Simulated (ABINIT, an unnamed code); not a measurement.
# MoSe2 (P6_3/mmc): one start, several treatments of the self-energy, part 2 of 2

How much does the gap of MoSe2 (P6_3/mmc) depend on the approximation to the self-energy?

ABINIT 10.8.3; PBE and many-body steps on it, plane waves. Known limits of the many-body steps: not at the basis limit; no spin-orbit coupling; coarse k mesh.

So far. Step 5 (G0W0, Engel-Farid plasmon pole): Against G0W0 in ABINIT (6×6×1 mesh, 209 bands, screening to 141.5 eV, Godby-Needs plasmon pole), the gap moves by +0.045 eV. Step 6 (G0W0, Hybertsen-Louie plasmon pole): Against G0W0 in ABINIT (6×6×1 mesh, 209 bands, screening to 141.5 eV, Godby-Needs plasmon pole), the gap moves by +0.135 eV.

The database entry behind the starting cell has ideal inner coordinates that were not refined, so it need not match the best structure at ambient conditions.

## (7) One-shot COHSEX

This step: one-shot COHSEX on PBE, plane waves, norm-conserving pseudopotentials.

Input file run.abi:

```
acell 3*1.0 Angstrom
rprim 
  3.287999999975 0.000000000006 0.000000000000
  -1.643999999993 2.847491527619 0.000000000000
  0.000000000000 0.000000000000 12.900000000000
ntypat 2
znucl 42 34
natom 6
typat 1 1 2 2 2 2
xred 
  0.333333333333 0.666666666667 0.250000000000
  0.666666666667 0.333333333333 0.750000000000
  0.333333333333 0.666666666667 0.625000000000
  0.666666666667 0.333333333333 0.125000000000
  0.333333333333 0.666666666667 0.875000000000
  0.666666666667 0.333333333333 0.375000000000
pp_dirpath "pseudos"
pseudos "Mo.upf, Se.upf"
ecut 48
ngkpt 6 6 1
nshiftk 1
shiftk 0 0 0
kptopt 1
chksymbreak 0
istwfk *1
occopt 1
irdwfk 1
optdriver 4
nband 209
gwcalctyp 7
ecutsigx 48
symsigma 1
nkptgw 2
kptgw 
  0.0000000000 0.0000000000 0.0000000000
  0.3333333333 0.3333333333 0.0000000000
bdgw 
  61 64
  61 64
ecuteps 5.2
irdscr 1
indata_prefix "in"
outdata_prefix "out"
tmpdata_prefix "tmp"
```

Started as:

```sh
$ OMP_NUM_THREADS=1 mpirun -n 16 abinit run.abi > log
```

Numbers of over 12 decimals in the logs are rounded to 6 here.

What it wrote:

```text
.Version 10.8.3 of ABINIT. v10.8.2 released Aug 2026.

 Symmetries : space group P6_3/m m c (#194); Bravais hP (primitive hexag.)
[... echo of the input left out ...]
== DATASET  1 ==================================================================
-   mpi_nproc: 16, omp_nthreads: 1 (-1 if OMP is not activated)

--- !DatasetInfo
iteration_state: {dtset: 1, }
dimensions: {natom: 6, nkpt: 7, mband: 209, nsppol: 1, nspinor: 1, nspden: 1, mpw: 12975, }
cutoff_energies: {ecut:  48.0, pawecutdg:  -1.0, }
[...]
Band     E0 <VxcDFT>   SigX SigC(E0)      Z dSigC/dE  Sig(E)    E-E0       E
[...]
63  10.132 -17.558 -13.413  -5.646   1.000   0.000 -19.059  -1.501   8.631
       64  10.132 -17.558 -13.413  -5.646   1.000   0.000 -19.059  -1.501   8.631

== END DATASET(S) ==============================================================
================================================================================

 -outvars: echo values of variables after computation  --------
           etotal      0.0000000000E+00
            nband         209
             nkpt           7
          spgroup         194
 [... the other variables as echoed above ...]

 Calculation completed.
```

Numbers from this step:

```
quasiparticle gap on the points computed              : 1.407 eV
starting gap on the mesh                              : 0.8933 eV
k of the valence top                                  : 0, 0, 0
k of the conduction bottom                            : 0.3333, 0.3333, 0
least direct quasiparticle gap on the computed points : 1.898 eV
```

Against G0W0 in ABINIT (6×6×1 mesh, 209 bands, screening to 141.5 eV, Godby-Needs plasmon pole), the gap moves by +0.040 eV.

## (8) One-shot Hartree-Fock

This step: one-shot Hartree-Fock on PBE, plane waves, norm-conserving pseudopotentials.

Edit run.abi of step 7 so:

```diff
@@ -28,4 +28,4 @@
 optdriver 4
-nband 209
-gwcalctyp 7
+nband 66
+gwcalctyp 5
 ecutsigx 48
@@ -39,4 +39,4 @@
   61 64
-ecuteps 5.2
-irdscr 1
+ixc_sigma 40
+fftgw 31
 indata_prefix "in"
```

What it wrote:

```text
.Version 10.8.3 of ABINIT. v10.8.2 released Aug 2026.

 Symmetries : space group P6_3/m m c (#194); Bravais hP (primitive hexag.)
[... echo of the input left out ...]
== DATASET  1 ==================================================================
-   mpi_nproc: 16, omp_nthreads: 1 (-1 if OMP is not activated)

--- !DatasetInfo
iteration_state: {dtset: 1, }
dimensions: {natom: 6, nkpt: 7, mband: 66, nsppol: 1, nspinor: 1, nspden: 1, mpw: 12975, }
cutoff_energies: {ecut:  48.0, pawecutdg:  -1.0, }
[...]
Band     E0 <VxcDFT>   SigX SigC(E0)      Z dSigC/dE  Sig(E)    E-E0       E
[...]
63  10.132 -17.558 -13.413   0.000   1.000   0.000 -13.413   4.145  14.277
       64  10.132 -17.558 -13.413   0.000   1.000   0.000 -13.413   4.145  14.277

== END DATASET(S) ==============================================================
================================================================================

 -outvars: echo values of variables after computation  --------
           etotal      0.0000000000E+00
            nband          66
             nkpt           7
          spgroup         194
 [... the other variables as echoed above ...]

 Calculation completed.
```

This step gave:

```
quasiparticle gap on the points computed              : 5.614 eV
starting gap on the mesh                              : 0.8933 eV
k of the valence top                                  : 0, 0, 0
k of the conduction bottom                            : 0.3333, 0.3333, 0
least direct quasiparticle gap on the computed points : 5.963 eV
```

Against G0W0 in ABINIT (6×6×1 mesh, 209 bands, screening to 141.5 eV, Godby-Needs plasmon pole), the gap moves by +4.247 eV.

## (9) Side by side

| run | mesh | bands | screening cutoff (eV) | DFT gap (eV) | gap on the mesh (eV) | direct (eV) | ε∞ used |
| --- | --- | --- | --- | --- | --- | --- | --- |
| G0W0, Godby-Needs plasmon pole | 6×6×1 | 209 | 141.5 | 0.893 | 1.367 | 1.819 | 15.76 |
| G0W0, Engel-Farid plasmon pole | 6×6×1 | 209 | 141.5 | 0.893 | 1.412 | 1.855 | 15.76 |
| G0W0, Hybertsen-Louie plasmon pole | 6×6×1 | 209 | 141.5 | 0.893 | 1.502 | 1.910 | 15.76 |
| one-shot COHSEX | 6×6×1 | 209 | 141.5 | 0.893 | 1.407 | 1.898 | 15.76 |
| one-shot Hartree-Fock | 6×6×1 | - | - | 0.893 | 5.614 | 5.963 | - |

## (10) What came out

| Quantity | Value |
| --- | --- |
| G0W0, Godby-Needs plasmon pole | 1.367 eV |
| G0W0, Engel-Farid plasmon pole | 1.412 eV |
| G0W0, Hybertsen-Louie plasmon pole | 1.502 eV |
| one-shot COHSEX | 1.407 eV |
| one-shot Hartree-Fock | 5.614 eV |
| known limits | not at the basis limit; no spin-orbit coupling; coarse k mesh |

What this shows: G0W0, Engel-Farid plasmon pole: +0.045 eV against G0W0, Godby-Needs plasmon pole. G0W0, Hybertsen-Louie plasmon pole: +0.135 eV against G0W0, Godby-Needs plasmon pole. One-shot COHSEX: +0.040 eV against G0W0, Godby-Needs plasmon pole. One-shot Hartree-Fock: +4.247 eV against G0W0, Godby-Needs plasmon pole. Bare exchange alone opens the gap to 5.61 eV; against G0W0, correlation takes back 4.25 eV. Bands and cutoff are finite, so the gap is not at the basis limit. The miss can reach some tenths of an eV and take either sign; the mesh is an error of its own. In the G0W0 runs levels were corrected at 2 k points alone, so a gap called «on the mesh» is the least over those, and an edge elsewhere would be missed. The 6×6×1 mesh is coarse for this cell, which bears on the long-range parts of exchange and screening. The many-body steps are scalar-relativistic: spin-orbit coupling is not in them.

[Paths, hosts, dates, memory and timing lines, banners, echoed tables and standing remarks are left out of the program output.]

[Logs are printed without paths, hosts, clocks, repeated set-up lines and the standing remarks that a program may print on its own settings, such as how far it seeks lower states.]

[Runs of the session that timed out or met a known fault of the program may be left out.]

[Hosts, paths, dates, database ids (printed as entryN), source tags and the programs' standing remarks are cut or masked in the printed files.]

[G0W0 gaps are taken among the corrected bands and points alone; a level outside them can change the order at an edge.]

[Where the unnamed code stands beside ABINIT at settings called matched, ABINIT's density can come from a denser mesh and the files from another edition; pairs whose starting gaps differed by over 0.03 eV were left out, so agreement reads better than it is.]
